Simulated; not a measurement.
**Cost against accuracy in the optics of MgVBr2O**

How far do the settings move the optical read-outs of MgVBr2O?

Program: an electronic-structure code. Level of theory: DFT, PBE+U, plane-wave PAW, default files, scalar-relativistic, independent-particle optical response without local fields. Results are calculated unless marked as measured.

Report form: the programs' logs are mostly left out.

## (1) The starting structure

The cell holds 5 atoms: 2 Br, 1 V, 1 Mg and 1 O. Cell: a = 4.344 Å, b = 3.979 Å, c = 31.111 Å, α = 90.0°, β = 90.0°, γ = 90.0°. It derives from MgVBr2O. One layer cut from layered MgVBr2O. Vacuum lies along c. The height across the vacuum is the one that the program set for its solve, not the one typed.

## (2) Relaxation

The structure was built or cut out here, so it is relaxed before any spectrum is computed.

This step: DFT, PBE+U, plane-wave PAW, default files, scalar-relativistic, relaxation.

Contents of input.yaml:

```yaml
crystal:
  lattice:
    - [4.34447765, 0.0, 0.0]
    - [0.00029327, 3.9789696, 0.0]
    - [0.0, 0.0, 19.65531238]
  atoms:
    - { symbol: Br, position: [0.0, 0.0, 0.40701465] }
    - { symbol: Br, position: [2.213e-05, 0.00023353, 0.59298535] }
    - { symbol: V, position: [1.107e-05, 0.50011676, 0.5], spin: 2.0 }
    - { symbol: Mg, position: [0.50001107, 0.00011676, 0.5] }
    - { symbol: O, position: [0.50001107, 0.50011676, 0.5] }
  periodic: [true, true, false]
magnetization:
  spin_polarized: true
kpoints:
  mp_grid: { grid: [6, 7, 1] }
scf:
  occupations: { method: fermi_dirac, width: 0.05 }
hamiltonian:
  xc: pbe
  pseudopotentials: { kind: paw }
  hubbard: [{ species: V, l: d, u_eff: 3.25 }]
output:
  forces: true
  stress: true
relax:
  f_tol: 0.02
  max_steps: 50
  cell: {}
```

Launch:

```
dft run input.yaml --threads 4 --pin off --max-ram 8192MiB --backend cpu --events-out ev --progress --plain --runs-dir out
```

Elapsed: 61 s, on 4 threads of Arm Neoverse V2, shared host; peak memory 1.4 GiB; 3.7 min of CPU time.

With the open boundary the program solves in a cell lengthened to 31.1 Å along the normal; volumes below are of that cell.

The steps of the relaxation:

```tsv
step	energy less that of the first step (eV)	largest force component (eV/Å)	volume (Å³)
1	0.0000	0.0451	537.80
2	-0.0003	0.0361	537.33
3	-0.0006	0.0007	536.75
4*	-0.0005	0.0008	536.75
4*	-0.0005	0.0008	536.75
```

Relaxation steps marked * repeat the geometry before them on a plane-wave basis chosen anew for their cell, so energy and pressure can jump there.

Forces are held to the 2 operations that the run works with; a distortion that breaks them can't arise in this run.

```tsv
cell as run	before	after	change
a (Å)	4.344	4.343	-0.0 %
b (Å)	3.979	3.973	-0.2 %
```

The relaxed structure:

```xyz
5
Lattice="4.3428 -0.0001 0.0000 0.0002 3.9728 0.0000 0.0000 0.0000 31.1106" Properties=species:S:1:pos:R:3
Br    0.0000    0.0004    8.0053
Br    0.0001    0.0005   11.6500
V     0.0001    1.9869    9.8277
Mg    2.1714    0.0004    9.8277
O     2.1715    1.9868    9.8277
```

## (3) Spectrum

The spectrum is a sum over vertical transitions between filled and empty bands at the fixed density, so many empty bands are needed.

This step: DFT, PBE+U, plane-wave PAW, default files, scalar-relativistic, independent-particle optical response without local fields.

input.yaml, the sections that differ from step 2:

```yaml
crystal:
  lattice:
    - [4.3427508722, -0.0001300395, 0.0]
    - [0.0001740544, 3.9728429759, 0.0]
    - [0.0, 0.0, 18.64]
  atoms:
    - { symbol: Br, position: [8.2336e-06, 0.0001112266, 0.4022344921] }
    - { symbol: Br, position: [1.39024e-05, 0.0001222974, 0.5977655079] }
    - { symbol: V, position: [1.1068e-05, 0.500116762, 0.5], spin: 2.0 }
    - { symbol: Mg, position: [0.500011068, 0.000116762, 0.5] }
    - { symbol: O, position: [0.500011068, 0.500116762, 0.5] }
scf:
  occupations: { method: gaussian, width: 0.02 }
output:
  optics:
    e_range: [0, 15]
    de: 0.05
    sigma: 0.1
    nscf_kmesh: { grid: [10, 10, 1] }
    bands: { spectra_wanted_up_to: 15 }
# magnetization, kpoints, hamiltonian: as in step 2
# relax: removed
```

Elapsed: 2.8 min, on 4 threads; peak memory 3.2 GiB; 9.4 min of CPU time.

Read-outs, printed or worked out from the files:

| Property | Result |
| --- | --- |
| magnetization | 3.000 μB |
| absolute magnetization | 3.143 μB |
| site moments | -0.01014, -0.01014, 2.254, 0.002113, 0.03341 μB |
| static polarisability along x | 1.428 Å |
| onset (0.5 % absorbance, or the direct gap if higher) | 4.245 eV |
| strongest absorbance peak | 7.892 eV |
| peak absorbance | 15.25 % |
| least direct gap on the mesh | 2.514 eV |
| bands summed | 91 |
| spectra valid up to | 21.01 eV |
| program's estimate of the k-sum error in Im epsilon | 0.08 % |
| electrons in the f-sum | 24.74 |

The absorbance of the free sheet has structure finer than the step of the table below, so its rows give means over 0.5 eV, whole bins alone (the curve runs from 0 to 15 eV). Peaks (eV: height): E ∥ x 6.20: 11.7, 7.90: 15.2, 9.10: 11.8, 10.65: 15.0, 12.10: 11.3; E ∥ y 5.65: 9.85, 6.95: 14.8, 7.95: 15.5, 9.55: 12.4, 11.05: 12.8.

The absorbance of the free sheet by photon energy; means over each step:

```tsv
photon energy (eV)	E ∥ x (%)	E ∥ y (%)
2.0	0	0
2.5	0.0109	0.00939
3.0	0.00579	0.0573
3.5	8.7e-4	0.0896
4.0	0.125	0.382
4.5	0.704	1.69
5.0	2.82	1.82
5.5	4.40	6.12
6.0	8.73	7.31
6.5	8.94	8.25
7.0	6.70	12.5
7.5	8.47	9.87
8.0	12.8	12.7
8.5	11.2	9.18
9.0	10.2	9.62
9.5	10.2	11.5
10.0	11.1	9.25
10.5	14.5	11.2
11.0	10.3	11.9
11.5	9.69	11.4
12.0	10.2	10.3
12.5	9.68	8.57
13.0	9.55	8.81
13.5	8.56	7.28
14.0	6.55	5.10
14.5	4.90	4.52
```

## (4) Open boundary along the normal

Images of the sheet along the normal can still act on each other, so their distance or their coupling is changed.

Edit input.yaml of step 3 so:

```diff
@@ -11,2 +11,3 @@
     - { symbol: O, position: [0.500011068, 0.500116762, 0.5] }
+  periodic: [true, true, false]
 magnetization:
```

It took 5.6 min on 4 threads; peak memory 5.2 GiB.

Numbers from this step:

- absolute magnetization: 3.144 μB
- static polarisability along x: 1.429 Å
- strongest absorbance peak: 10.32 eV
- peak absorbance: 15.26 %
- least direct gap on the mesh: 2.513 eV
- bands summed: 118
- spectra valid up to: 21.49 eV
- electrons in the f-sum: 24.89

The absorbance of the free sheet, E ∥ x has structure finer than the step of the table below, so its rows give means over 0.5 eV, whole bins alone (the curve runs from 0 to 15 eV). Peaks (eV: height): base run 6.20: 11.7, 7.90: 15.2, 9.10: 11.8, 10.65: 15.0, 12.10: 11.3; open boundary along the normal 6.20: 11.7, 7.90: 15.1, 9.10: 11.6, 10.30: 15.2.

The runs together, line E ∥ x. The absorbance of the free sheet, E ∥ x by photon energy; means over each step:

```tsv
photon energy (eV)	base run (%)	open boundary along the normal (%)
2.0	0	0
2.5	0.0109	0.0109
3.0	0.00579	0.00578
3.5	8.7e-4	8.7e-4
4.0	0.125	0.125
4.5	0.704	0.704
5.0	2.82	2.82
5.5	4.40	4.39
6.0	8.73	8.75
6.5	8.94	8.90
7.0	6.70	6.68
7.5	8.47	8.47
8.0	12.8	12.9
8.5	11.2	11.3
9.0	10.2	9.86
9.5	10.2	10.4
10.0	11.1	11.4
10.5	14.5	14.3
11.0	10.3	10.0
11.5	9.69	9.95
12.0	10.2	10.1
12.5	9.68	9.64
13.0	9.55	10.2
13.5	8.56	8.01
14.0	6.55	6.35
14.5	4.90	5.37
```

The static polarisability stays at 1.43 Å, the least direct gap stays at 2.51 eV, the onset stays at 4.24 eV and the strongest peak, at 7.89 eV before, now lies at 10.3 eV (another peak of like height takes the lead), at 2.0 times the base run's time.

## (5) Uniaxial strain, x -4.0 %

How does the response follow a deformation of the cell?

input.yaml, the sections that differ from step 4:

```yaml
crystal:
  lattice:
    - [4.1690408373, -0.0001300395, 0.0]
    - [0.0001670922, 3.9728429759, 0.0]
    - [0.0, 0.0, 18.64]
  atoms:
    - { symbol: Br, position: [8.2336e-06, 0.0001112266, 0.4022344921] }
    - { symbol: Br, position: [1.39024e-05, 0.0001222974, 0.5977655079] }
    - { symbol: V, position: [1.1068e-05, 0.500116762, 0.5], spin: 2.0 }
    - { symbol: Mg, position: [0.500011068, 0.000116762, 0.5] }
    - { symbol: O, position: [0.500011068, 0.500116762, 0.5] }
kpoints:
  mp_grid: { grid: [7, 7, 1] }
# magnetization, scf, hamiltonian, output: as in step 4
```

The job ended after 2.8 min (4 threads; peak memory 3.1 GiB).

Numbers from this step:

- absolute magnetization: 3.130 μB
- site moments: -0.008554, -0.008554, 2.169, 0.002848, 0.05094 μB
- static polarisability along x: 1.440 Å
- onset (0.5 % absorbance, or the direct gap if higher): 4.730 eV
- strongest absorbance peak: 10.61 eV
- peak absorbance: 16.94 %
- least direct gap on the mesh: 2.251 eV
- bands summed: 90
- spectra valid up to: 21.13 eV
- electrons in the f-sum: 24.81

The atoms keep their fractional positions in the strained cell; they aren't relaxed.

The absorbance of the free sheet, E ∥ x has structure finer than the step of the table below, so its rows give means over 0.5 eV, whole bins alone (the curve runs from 0 to 15 eV). Peaks (eV: height): base run 6.20: 11.7, 7.90: 15.2, 9.10: 11.8, 10.65: 15.0, 12.10: 11.3; uniaxial strain, x -4.0 % 6.35: 11.3, 7.95: 15.0, 8.75: 13.0, 10.60: 16.9, 11.75: 12.0.

The runs together, line E ∥ x. Absorbance of the free sheet, E ∥ x against photon energy; means over each step:

```tsv
photon energy (eV)	base run (%)	uniaxial strain, x -4.0 % (%)
1.5	0	0
2.0	0	0.00175
2.5	0.0109	0.0141
3.0	0.00579	0.00190
3.5	8.7e-4	0.00180
4.0	0.125	0.0292
4.5	0.704	0.229
5.0	2.82	1.41
5.5	4.40	4.47
6.0	8.73	7.04
6.5	8.94	10.2
7.0	6.70	7.90
7.5	8.47	7.88
8.0	12.8	13.0
8.5	11.2	11.1
9.0	10.2	11.8
9.5	10.2	11.2
10.0	11.1	12.1
10.5	14.5	14.8
11.0	10.3	12.1
11.5	9.69	10.2
12.0	10.2	10.9
12.5	9.68	9.95
13.0	9.55	9.92
13.5	8.56	9.26
14.0	6.55	7.23
14.5	4.90	5.60
```

The static polarisability goes from 1.43 to 1.44 Å, the least direct gap goes from 2.51 to 2.25 eV, the onset goes from 4.24 to 4.73 eV and the strongest peak, at 7.89 eV before, now lies at 10.6 eV (another peak of like height takes the lead), at about the same cost.

## (6) Runs side by side

Times are for 4 threads of Arm Neoverse V2, shared host. The series side by side:

```tsv
no.	run	strongest absorbance peak (eV)	onset (0.5 % absorbance, or the direct gap if higher) (eV)	least direct gap on the mesh (eV)	static polarisability along x (Å)	time	memory (GiB)
1	spectrum	7.892	4.245	2.514	1.428	2.8 min	3.2
2	open boundary along the normal	10.32	4.245	2.513	1.429	5.6 min	5.2
3	uniaxial strain, x -4.0 %	10.61	4.730	2.251	1.440	2.8 min	3.1
```

## (7) Outcome

```
static polarisability along x                         : 1.43 Å
onset (0.5 % absorbance, or the direct gap if higher) : 4.24 eV
strongest absorbance peak                             : 7.89 eV
peak absorbance                                       : 15.3 %
```

In words: The static polarisability changes by under 1 % in “uniaxial strain, x -4.0 %” and “open boundary along the normal”. The absorbance passes 0.5 % only at 4.24 eV, 1.73 eV above the least direct gap: the lowest transitions are weak or forbidden for this polarisation, or few states take part. Excitons and phonon-assisted transitions are missing, and so are local fields. In the base run ε includes the program's bounded estimate of what the bands above those summed add. The magnetic state comes from one start and need not be the lowest. In the base run the cell is 18.6 Å high, and the in-plane polarisability is (ε − 1) times that height over 4π; a run in another cell uses its own height.

[Logs are printed without paths, hosts, clocks, repeated set-up lines and the standing remarks that a program may print on its own settings, such as how far it seeks lower states.]

[Hosts, paths, dates, database ids (printed as entryN), source tags and the programs' standing remarks are cut or masked in the printed files.]
